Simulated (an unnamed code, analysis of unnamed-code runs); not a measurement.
# V_O (site 1) in monolayer Li2TeO3: energy, spin and levels

We look for the structure, spin, formation energy and gap states of neutral V_O (site 1) in monolayer Li2TeO3. Model: a cell of 72 host atoms with 1 O taken out.

Program: the unnamed code. Level of theory: plane-wave PAW DFT, PBE; supercells relaxed in a periodic cell with vacuum, the primitive cell and the final single points with the Coulomb interaction cut along the normal. Results are calculated unless marked as measured.

## (1) Starting point

The cell holds 71 atoms: 24 Li, 12 Te and 35 O. Cell: a = 10.908 Å, b = 15.806 Å, c = 36.000 Å, α = 90.0°, β = 90.0°, γ = 118.9°. It derives from Li2TeO3 (Li2TeO3 monolayer (from C2/c)), repeated 2×3×1. Vacuum lies along c. Nearest the centre at fractional (0.507, 0.544, 0.531): Te53 at 1.89 Å, Li15 at 1.95 Å, Li60 at 1.98 Å, Li50 at 2.04 Å, O57 at 2.88 Å, O55 at 2.91 Å, O69 at 2.98 Å, O20 at 3.00 Å.

Structure file:

```xyz
71
Lattice="10.9068 -0.1616 0.0000 -7.4285 13.9515 0.0000 0.0000 0.0000 36.0000" Properties=species:S:1:pos:R:3
Li   -0.0014    0.0051   18.9203
Li   -1.5504    2.9143   17.0797
Li    2.6543    1.4191   18.9203
Li    1.1052    4.3284   17.0797
Te    0.0682    3.0752   20.1664
Te    1.0356    1.2582   15.8336
O     0.9281    1.4603   19.7646
O     2.5998    1.3898   16.8835
O     1.0505    4.2995   19.1165
O     0.0534    0.0340   16.8836
O    -1.4959    2.9437   19.1164
O     0.1758    2.8732   16.2354
Li   -2.4776    4.6557   18.9203
Li   -4.0266    7.5648   17.0797
Li    0.1781    6.0696   18.9203
Li   -1.3709    8.9789   17.0797
Te   -2.4080    7.7257   20.1664
Te   -1.4405    5.9088   15.8336
O    -1.5481    6.1108   19.7646
O     0.1236    6.0403   16.8835
O    -1.4257    8.9500   19.1165
O    -2.4228    4.6845   16.8836
O    -3.9720    7.5942   19.1164
O    -2.3004    7.5237   16.2354
Li   -4.9537    9.3062   18.9203
Li   -6.5027   12.2154   17.0797
Li   -2.2981   10.7201   18.9203
Li   -3.8471   13.6294   17.0797
Te   -4.8841   12.3762   20.1664
Te   -3.9167   10.5593   15.8336
O    -4.0243   10.7614   19.7646
O    -2.3526   10.6908   16.8835
O    -3.9019   13.6005   19.1165
O    -4.8990    9.3350   16.8836
O    -6.4482   12.2447   19.1164
O    -4.7765   12.1742   16.2354
Li    5.4520   -0.0757   18.9203
Li    3.9030    2.8335   17.0797
Li    8.1077    1.3383   18.9203
Li    6.5587    4.2476   17.0797
Te    5.5216    2.9944   20.1664
Te    6.4891    1.1774   15.8336
O     6.3815    1.3795   19.7646
O     8.0532    1.3090   16.8835
O     6.5039    4.2187   19.1165
O     5.5068   -0.0468   16.8836
O     3.9576    2.8629   19.1164
O     5.6292    2.7924   16.2354
Li    2.9759    4.5749   18.9203
Li    1.4269    7.4840   17.0797
Li    5.6315    5.9888   18.9203
Li    4.0825    8.8981   17.0797
Te    3.0455    7.6449   20.1664
Te    4.0129    5.8280   15.8336
O     3.9053    6.0300   19.7646
O     5.5770    5.9595   16.8835
O     4.0277    8.8692   19.1165
O     3.0306    4.6037   16.8836
O     3.1531    7.4429   16.2354
Li    0.4997    9.2254   18.9203
Li   -1.0493   12.1346   17.0797
Li    3.1554   10.6393   18.9203
Li    1.6063   13.5486   17.0797
Te    0.5693   12.2954   20.1664
Te    1.5367   10.4785   15.8336
O     1.4292   10.6806   19.7646
O     3.1008   10.6100   16.8835
O     1.5516   13.5197   19.1165
O     0.5545    9.2542   16.8836
O    -0.9948   12.1639   19.1164
O     0.6769   12.0934   16.2354
```

The cell's shortest repeat is 10.9 Å.

## (2) The perfect sheet

One layer is cut from the bulk crystal and relaxed, atoms and in-plane cell, with the Coulomb interaction cut along the normal so that the layer doesn't feel its images.

File cell/input.yaml:

```yaml
crystal:
  lattice:
    - [5.371348, 0.0, 0.0]
    - [-2.372868, 4.456512, 0.0]
    - [0.0, 0.0, 28.345172]
  atoms:
    - { symbol: Li, position: [0.0, 0.0, 0.5326578] }
    - { symbol: Li, position: [0.0, 0.6275341, 0.4673422] }
    - { symbol: Li, position: [0.6304047, 0.3177016, 0.5310309] }
    - { symbol: Li, position: [0.6304047, 0.9402371, 0.4689691] }
    - { symbol: Te, position: [0.3126896, 0.6678481, 0.5766475] }
    - { symbol: Te, position: [0.3126896, 0.2723757, 0.4233525] }
    - { symbol: O, position: [0.3178024, 0.3066816, 0.5657207] }
    - { symbol: O, position: [0.613459, 0.3185372, 0.4614708] }
    - { symbol: O, position: [0.613459, 0.9224559, 0.5385292] }
    - { symbol: O, position: [0.0171215, 0.0232386, 0.4629827] }
    - { symbol: O, position: [0.0171215, 0.6214169, 0.5370173] }
    - { symbol: O, position: [0.3178024, 0.6386548, 0.4342793] }
  periodic: [true, true, false]
basis:
  ecutwfc: 420
  xc_grid: 2
hamiltonian:
  xc: pbe
kpoints:
  mp_grid: { grid: [8, 8, 1] }
scf:
  occupations: { method: fermi_dirac, width: 0.02 }
  max_iter: 80
relax:
  f_tol: 0.005
  max_steps: 60
  cell: {}
output:
  forces: true
checkpoint:
  write: "../cell.run"
  compress: false
  write_wavefunctions: false
  write_every: 100000
```

Command:

```console
dft run input.yaml --threads 4 --pin off --max-ram 10362MiB --backend cpu --events-out ev --progress --plain --runs-dir out
```

Numbers of over 12 decimals in the logs are rounded to 6 here.

Output:

```text
[... repeated set-up lines and file paths are left out, and long positions are rounded to six places ...]
Warning: crystal.periodic: the lattice vector that does not repeat stood 0.000° off the slab's normal, 28.345 Å along it as the deck builds it. [...]
crystal.periodic: the lattice vector that does not repeat stood 0.000° off the slab's normal, 28.345 Å along it as the deck builds it. [...]
Engine: dft, aarch64-unknown-linux-gnu
Pseudopotentials: kind: paw
Pseudopotential: Li, paw, valence charge 3, recommended cutoff 420 eV (normal), Li.paw
Pseudopotential: Te, paw, valence charge 16, recommended cutoff 420 eV (normal), Te.paw
Pseudopotential: O, paw, valence charge 6, recommended cutoff 420 eV (normal), O.paw
Functional definition: PBE
  parameter kappa = 0.804
  parameter beta = 0.066725
  exchange = pbe_x(kappa = kappa, mu = beta*pi^2/3)
  correlation = pbe_c(beta = beta)
Crystal: 12 atoms, lattice volume = 777.737 Å³
Basis set: ecut = 420 eV, 15131 PW (Γ), exchange–correlation on 72×72×450 points (8 copies of the dense FFT grid, shifted against one another)
Bands: 52, of which v1, the nominal top of the filled ones, is band 40 counted from 1 (39 counted from 0)
Symmetry: 2 space group operations
Space group: C2 (ITA 5), of the structure as read, at distance tolerance 9.2e-5 Å
k-points: 21 of 64 (time reversal used)
Non-local potential: Li, projectors of the file, l = 0: 3, l = 1: 2, l = 2: 1
Non-local potential: Te, projectors of the file, l = 0: 2, l = 1: 2, l = 2: 2, l = 3: 2
Non-local potential: O, projectors of the file, l = 0: 2, l = 1: 2, l = 2: 1
PAW form: soft (Blöchl's): semilocal exchange-correlation on the pseudo side does not see the compensation charge
PAW one-centre angular grid: Li, 110 points (default); XC on 64 Gauss nodes
PAW one-centre angular grid: Te, 590 points (default); XC on 64 Gauss nodes
PAW one-centre angular grid: O, 110 points (default); XC on 64 Gauss nodes
Initial density: superposition of atomic densities (neutral atoms: chi_scale 0, normalization atom), corrected by the library's trained network
Initial wavefunctions: pseudopotential atomic-orbital guess
Functional: x = pbe(κ = 0.804, μ = 0.219515), c = pbe(β = 0.066725)
SCF iter   1: F=—  HF=-18188.276110 eV  |F-HF|=—  |Δ(HF+E_count)|=         —  Δρ=1.06e-3  dr2=1.21e-2  ethr=1.77e-3  ⟨swp⟩=9.6  Hψ=5663  notcnv=0  defer=6
preconditioner: auto → Resta (q_TF=auto, 1.868 Å⁻¹)  ε∞=1.6  [insulator: Δε(μ)=4.016 eV  Ē_g=12.076 eV  σ=0.020 eV  W_gap=1.00  n_scr=96 (ndim 8)  ℏωp=9.6 eV  f_vac=0.770  D(μ)=0.00/eV (n_scr^D=0)  ε∞_Penn≈1.6  vacuum switching on, ρ_ref=1.1e-2 e/Å³]
[...]
basis re-selected at this cell: Δ(F+E_penalty+E_count) = -4.518e-3 eV, ΔP = +0.014 N/m vs the last step (what re-selecting the basis moved, of the pressure what is left beyond the Pulay correction that the steps carried, after the strain that the cell walked [...]
SCF converged after 7 iterations
Free energy (F): -18188.370101 eV
Harris-Foulkes:  -18188.370101 eV  (|F-HF|=1.96e-8)
Internal energy: -18188.370101 eV  (E = F + TS)
E sigma→0 (E₀):  -18188.370101 eV
Fermi energy:    -3.403390 eV
--- Per-component energies (eV) ---
  E_band       = -1819.199730
  E_kinetic    = 1504.436541
  E_local      = -147328.690091  (includes V_loc(G=0)·N_el)
  E_nonlocal   = -463.523894
  E_hartree    = 73164.085585
  E_xc         = -735.424787
  E_vxc        = -829.766825  (∫ρ·V_xc dr)
  E_paw        = -10360.837717  (= ΣΔE_a)
  E_vpaw       = -1029.841744  (= ΣTr[D̂ρ^β])
  E_aug_tail   = 0.014439  (compensation charges beyond the density's cutoff)
  E_ewald      = 66031.569822
  E_smearing   = -0.000000  (= −TS)
  E_closure    = 0.000000  (closes the sum)
  Σ components = -18188.370101   (vs F -18188.370101, Δ=0.00e0)
--- Forces (eV/Å), atoms counted from 1 ---
  atom   1  Li     0.00083513     0.00186626    -0.00127620
  atom   2  Li     0.00201460    -0.00034892     0.00127620
  atom   3  Li    -0.00203958     0.00050639    -0.00139554
  atom   4  Li    -0.00071842    -0.00197489     0.00139554
  atom   5  Te     0.00051445    -0.00075207     0.00450885
  atom   6  Te    -0.00033679     0.00084666    -0.00450885
  atom   7  O      0.00007824    -0.00031187    -0.00048041
  atom   8  O     -0.00181990     0.00038384     0.00260618
  atom   9  O     -0.00069747    -0.00172422    -0.00260618
  atom  10  O      0.00068715     0.00158392     0.00248959
  atom  11  O      0.00169774    -0.00031408    -0.00248959
  atom  12  O     -0.00021508     0.00023901     0.00048041
  max |Σ_I F_I| component: 5.64e-8 eV/Å
--- 2D stress c σ (N/m, compression-positive) ---
        0.004578      -0.018239       0.000000
       -0.018239       0.029121      -0.000000
        0.000000      -0.000000       0.000000
  P = ½ c Tr σ = 0.0168 N/m
--- Relaxed structure (12 steps of the walk, 11 accepted, 2 SCFs on fresh bases) ---
  F+E_penalty+E_count = -18188.37010073 eV   max|allowed force component| = 4.509e-3 eV/Å   (the final SCF, on the basis selected at the relaxed cell)
  cell:  # Å, volume = 817.4947 Å³
    - [5.453424, -0.080801, 0]
    - [-2.476166, 4.650516, 0]
    - [0, 0, 32.49034628348]
  atoms:
    - { symbol: Li, position: [0.000245, 0.001109, 0.464535] }
    - { symbol: Li, position: [0.000245, 0.626671, 0.407884] }
    - { symbol: Li, position: [0.630246, 0.316101, 0.464535] }
    - { symbol: Li, position: [0.630246, 0.941678, 0.407883] }
    - { symbol: Te, position: [0.315243, 0.666740, 0.502886] }
    - { symbol: Te, position: [0.315243, 0.276036, 0.369532] }
    - { symbol: O, position: [0.315250, 0.319490, 0.490521] }
    - { symbol: O, position: [0.617282, 0.309570, 0.401846] }
    - { symbol: O, position: [0.617282, 0.935246, 0.470572] }
    - { symbol: O, position: [0.013212, 0.007541, 0.401848] }
    - { symbol: O, position: [0.013212, 0.633204, 0.470570] }
    - { symbol: O, position: [0.315250, 0.623294, 0.381898] }
```

Wall time 3.6 min (4 threads of Arm Neoverse V2, shared host); peak memory 1.6 GiB.

The in-plane vectors went from 5.371 and 5.049 Å, as in the bulk, to 5.454 and 5.269 Å; the layer is 4.33 Å thick between its outer atoms.

## (3) Does the sheet stay flat and symmetric?

The defect-free supercell is relaxed from atoms displaced by 0.08 Å at random. A buckling or a charge-density wave of the sheet itself would otherwise be counted to the defect.

File pristine.relax/input.yaml:

```yaml
crystal:
  lattice:
    - [10.90684759, -0.1616026865, 0.0]
    - [-7.4284966919, 13.9515484355, 0.0]
    - [0.0, 0.0, 16.0]
  atoms:
    - { symbol: Li, position: [0.000122749, 0.0003696629, 0.5575189142] }
    - { symbol: Li, position: [0.000122749, 0.208890192, 0.4424810858] }
    - { symbol: Li, position: [0.3151228426, 0.1053671009, 0.5575206489] }
    - { symbol: Li, position: [0.3151228426, 0.3138928164, 0.4424793511] }
[... 62 atom lines left out ...]
    - { symbol: O, position: [0.6576249361, 0.7731633485, 0.6102877388] }
    - { symbol: O, position: [0.8086410419, 0.7698566819, 0.4302211951] }
    - { symbol: O, position: [0.8086410419, 0.9784153683, 0.5697788049] }
    - { symbol: O, position: [0.5066057565, 0.6691804607, 0.4302255823] }
    - { symbol: O, position: [0.5066057565, 0.8777347325, 0.5697744177] }
    - { symbol: O, position: [0.6576249361, 0.8744312978, 0.3897122612] }
basis:
  ecutwfc: 420
  xc_grid: 2
hamiltonian:
  xc: pbe
kpoints:
  mp_grid: { grid: [2, 1, 1] }
scf:
  occupations: { method: fermi_dirac, width: 0.01 }
  max_iter: 80
output:
  forces: true
relax:
  f_tol: 0.015
  max_steps: 100
  random_displacement: { amplitude: 0.08, seed: 5456 }
```

Output:

```text
[...]
Crystal: 72 atoms, lattice volume = 2415.471 Å³
Basis set: ecut = 420 eV, 47235 PW (Γ), exchange–correlation on 150×216×216 points (8 copies of the dense FFT grid, shifted against one another)
Bands: 312, of which v1, the nominal top of the filled ones, is band 240 counted from 1 (239 counted from 0)
Symmetry: 1 space group operations
k-points: 2
[...]
SCF iter   1: F=—  HF=-109127.243796 eV  |F-HF|=—  |Δ(HF+E_count)|=         —  Δρ=1.43e-3  dr2=6.37e-2  ethr=1.77e-3  ⟨swp⟩=6.0  Hψ=2738  notcnv=0  defer=56
[...]
SCF iter   7: F=-109127.255998 eV  HF=-109127.255998 eV  |F-HF|=6.30e-8  |Δ(HF+E_count)|=   1.06e-5  Δρ=1.31e-5  dr2=3.58e-6  ethr=1.17e-9  ⟨swp⟩=4.0  Hψ=1801  notcnv=0
SCF 1 converged in 7 iterations: F = -109127.255998 eV  dr2 = 3.58e-6
[...]
- { symbol: O, position: [0.308038, 0.435952, 0.430525] }
[...]
- { symbol: Te, position: [0.156966, 0.888533, 0.635251] }
    - { symbol: Te, position: [0.156975, 0.757856, 0.364598] }
[...]
- { symbol: Te, position: [0.656943, 0.221649, 0.635245] }
    - { symbol: Te, position: [0.656841, 0.091312, 0.364370] }
[...]
- { symbol: Te, position: [0.657156, 0.554872, 0.635590] }
    - { symbol: Te, position: [0.656990, 0.424774, 0.364546] }
[...]
- { symbol: Li, position: [0.499608, 0.666525, 0.557873] }
    - { symbol: Li, position: [0.499386, 0.874845, 0.442544] }
    - { symbol: Li, position: [0.814422, 0.771485, 0.557518] }
    - { symbol: Li, position: [0.814338, 0.979856, 0.442221] }
    - { symbol: Te, position: [0.657086, 0.888552, 0.635364] }
    - { symbol: Te, position: [0.656684, 0.757842, 0.364705] }
[...]
- { symbol: O, position: [0.807854, 0.977845, 0.569471] }
    - { symbol: O, position: [0.506006, 0.668557, 0.430669] }
    - { symbol: O, position: [0.505909, 0.877167, 0.569778] }
    - { symbol: O, position: [0.656721, 0.873656, 0.389574] }
[key lines of the parts left out:]
SCF converged after 8 iterations
Free energy (F): -109130.221570 eV
Fermi energy:    0.447217 eV
```

Wall time 2 min (4 threads); peak memory 6.7 GiB; 8 min of CPU time.

At a 2×1×1 Γ-centred mesh the symmetric supercell lies within 1 meV an atom of the primitive cell's dense mesh.

It returns to the energy of the symmetric cell, so the symmetric sheet is kept as the host.

## (4) Band edges against the vacuum level

With the interaction cut along the normal, the potential far from the sheet is the zero of energy, so band edges and defect states of different cells share one scale, as long as a cell has no dipole along the normal.

File host/input.yaml:

```yaml
crystal:
  lattice:
    - [5.453423795, -0.0808013433, 0.0]
    - [-2.476165564, 4.6505161452, 0.0]
    - [0.0, 0.0, 36.0]
  atoms:
    - { symbol: Li, position: [0.000245498, 0.0011089886, 0.5255639619] }
    - { symbol: Li, position: [0.000245498, 0.626670576, 0.4744360381] }
    - { symbol: Li, position: [0.6302456853, 0.3161013026, 0.5255647328] }
    - { symbol: Li, position: [0.6302456853, 0.9416784493, 0.4744352672] }
    - { symbol: Te, position: [0.3152425477, 0.6667401764, 0.560176641] }
    - { symbol: Te, position: [0.3152425477, 0.276036438, 0.439823359] }
    - { symbol: O, position: [0.3152498723, 0.3194900454, 0.5490167728] }
    - { symbol: O, position: [0.6172820838, 0.3095700456, 0.4689871978] }
    - { symbol: O, position: [0.6172820838, 0.9352461049, 0.5310128022] }
    - { symbol: O, position: [0.0132115129, 0.007541382, 0.4689891477] }
    - { symbol: O, position: [0.0132115129, 0.6332041976, 0.5310108523] }
    - { symbol: O, position: [0.3152498723, 0.6232938935, 0.4509832272] }
  periodic: [true, true, false]
basis:
  ecutwfc: 420
  xc_grid: 2
hamiltonian:
  xc: pbe
kpoints:
  mp_grid: { grid: [4, 3, 1] }
  band_path: { path: [VBM, CBM], npoints: 1 }
scf:
  occupations: { method: fixed }
  max_iter: 80
output:
  forces: true
  eigenvalues: true
  write_potential: true
  volumetric_format: npy
```

Output:

```text
[...]
Warning: the atoms were moved onto the symmetric positions of the space group found under crystal.symmetry.tolerance 1.0e-5 (fractional; [...]
Warning: crystal.symmetry: narrowed to the stabiliser of the k-point mesh — unitary ops 4 → 2; [...]
[...]
Crystal: 12 atoms, lattice volume = 905.802 Å³
Basis set: ecut = 420 eV, 17707 PW (Γ), exchange–correlation on 80×72×486 points (8 copies of the dense FFT grid, shifted against one another)
Bands: 52, of which v1, the nominal top of the filled ones, is band 40 counted from 1 (39 counted from 0)
Symmetry: 2 space group operations
k-points: 7 of 12
[...]
SCF iter   1: F=—  HF=-18188.370775 eV  |F-HF|=—  |Δ(HF+E_count)|=         —  Δρ=9.06e-4  dr2=1.05e-2  ethr=1.77e-3  ⟨swp⟩=5.7  Hψ=1474  notcnv=0  defer=69
[...]
SCF iter   8: F=-18188.370114 eV  HF=-18188.370114 eV  |F-HF|=9.23e-8  |Δ(HF+E_count)|=   2.98e-8  Δρ=1.28e-6  dr2=1.60e-8  ethr=1.25e-10  ⟨swp⟩=28.3  Hψ=3742  notcnv=0
SCF 1 converged in 8 iterations: F = -18188.370114 eV  dr2 = 1.60e-8
[...]
NSCF: frozen V_eff on 20 k-points
[...]
WARN: The output density's exchange-correlation potential varies sharply where the density is thin. Do not read a vacuum level from v_tot or v_xc, or from such a field of the output density. [...]
SCF converged after 8 iterations
Free energy (F): -18188.370114 eV
[...]
Internal energy: -18188.370114 eV  (E = F + TS)
E sigma→0 (E₀):  -18188.370114 eV
Fermi energy:    -5.392683 eV
[...]
--- Forces (eV/Å), atoms counted from 1 ---
  atom   1  Li     0.00077392     0.00197170    -0.00131709
  atom   2  Li     0.00207013    -0.00046058     0.00132766
  atom   3  Li    -0.00207013     0.00046058    -0.00132766
  atom   4  Li    -0.00077392    -0.00197170     0.00131709
  atom   5  Te     0.00078880    -0.00143814     0.00465429
  atom   6  Te    -0.00078880     0.00143814    -0.00465429
  atom   7  O     -0.00013369     0.00021223    -0.00092027
  atom   8  O     -0.00180079     0.00029606     0.00237526
  atom   9  O     -0.00074939    -0.00162573    -0.00237973
  atom  10  O      0.00074939     0.00162573     0.00237973
  atom  11  O      0.00180079    -0.00029606    -0.00237526
  atom  12  O      0.00013369    -0.00021223     0.00092027
  max |Σ_I F_I| component: 5.42e-20 eV/Å
--- Band table (eV; the first three rows and the last of 7) ---
[...]
[... further k-points left out ...]
  ° read free of the cell's end (the report's vacuum.weakly_bound_levels)
  °? not known for the slab's own: over its row's bound_up_to_ev there, or no deeper under its free states than its continued_xc_part_ev in size
```

Wall time 28 s (4 threads); peak memory 1.6 GiB.

In the SCF lines HF is the Harris–Foulkes energy and dr2 the Hartree energy of the density residual, in eV; the loop may stop once dr2 is under the threshold and the program's other checks hold. Hψ counts applications of the Hamiltonian.

The band edges were searched for over the zone, on the density of this mesh. The valence top lies 5.39 eV and the conduction bottom 1.42 eV below the vacuum level: a gap of 3.97 eV.

(Continued in part 2 of 3.)

[Logs are printed without paths, hosts, clocks, repeated set-up lines and the standing remarks that a program may print on its own settings, such as how far it seeks lower states.]

[Hosts, paths, dates, database ids (printed as entryN), source tags and the programs' standing remarks are cut or masked in the printed files.]

[Maps of the electrostatic potential energy from the unnamed code leave out the sawtooth potential of an applied field or a dipole correction, so their vacuum need not be flat.]
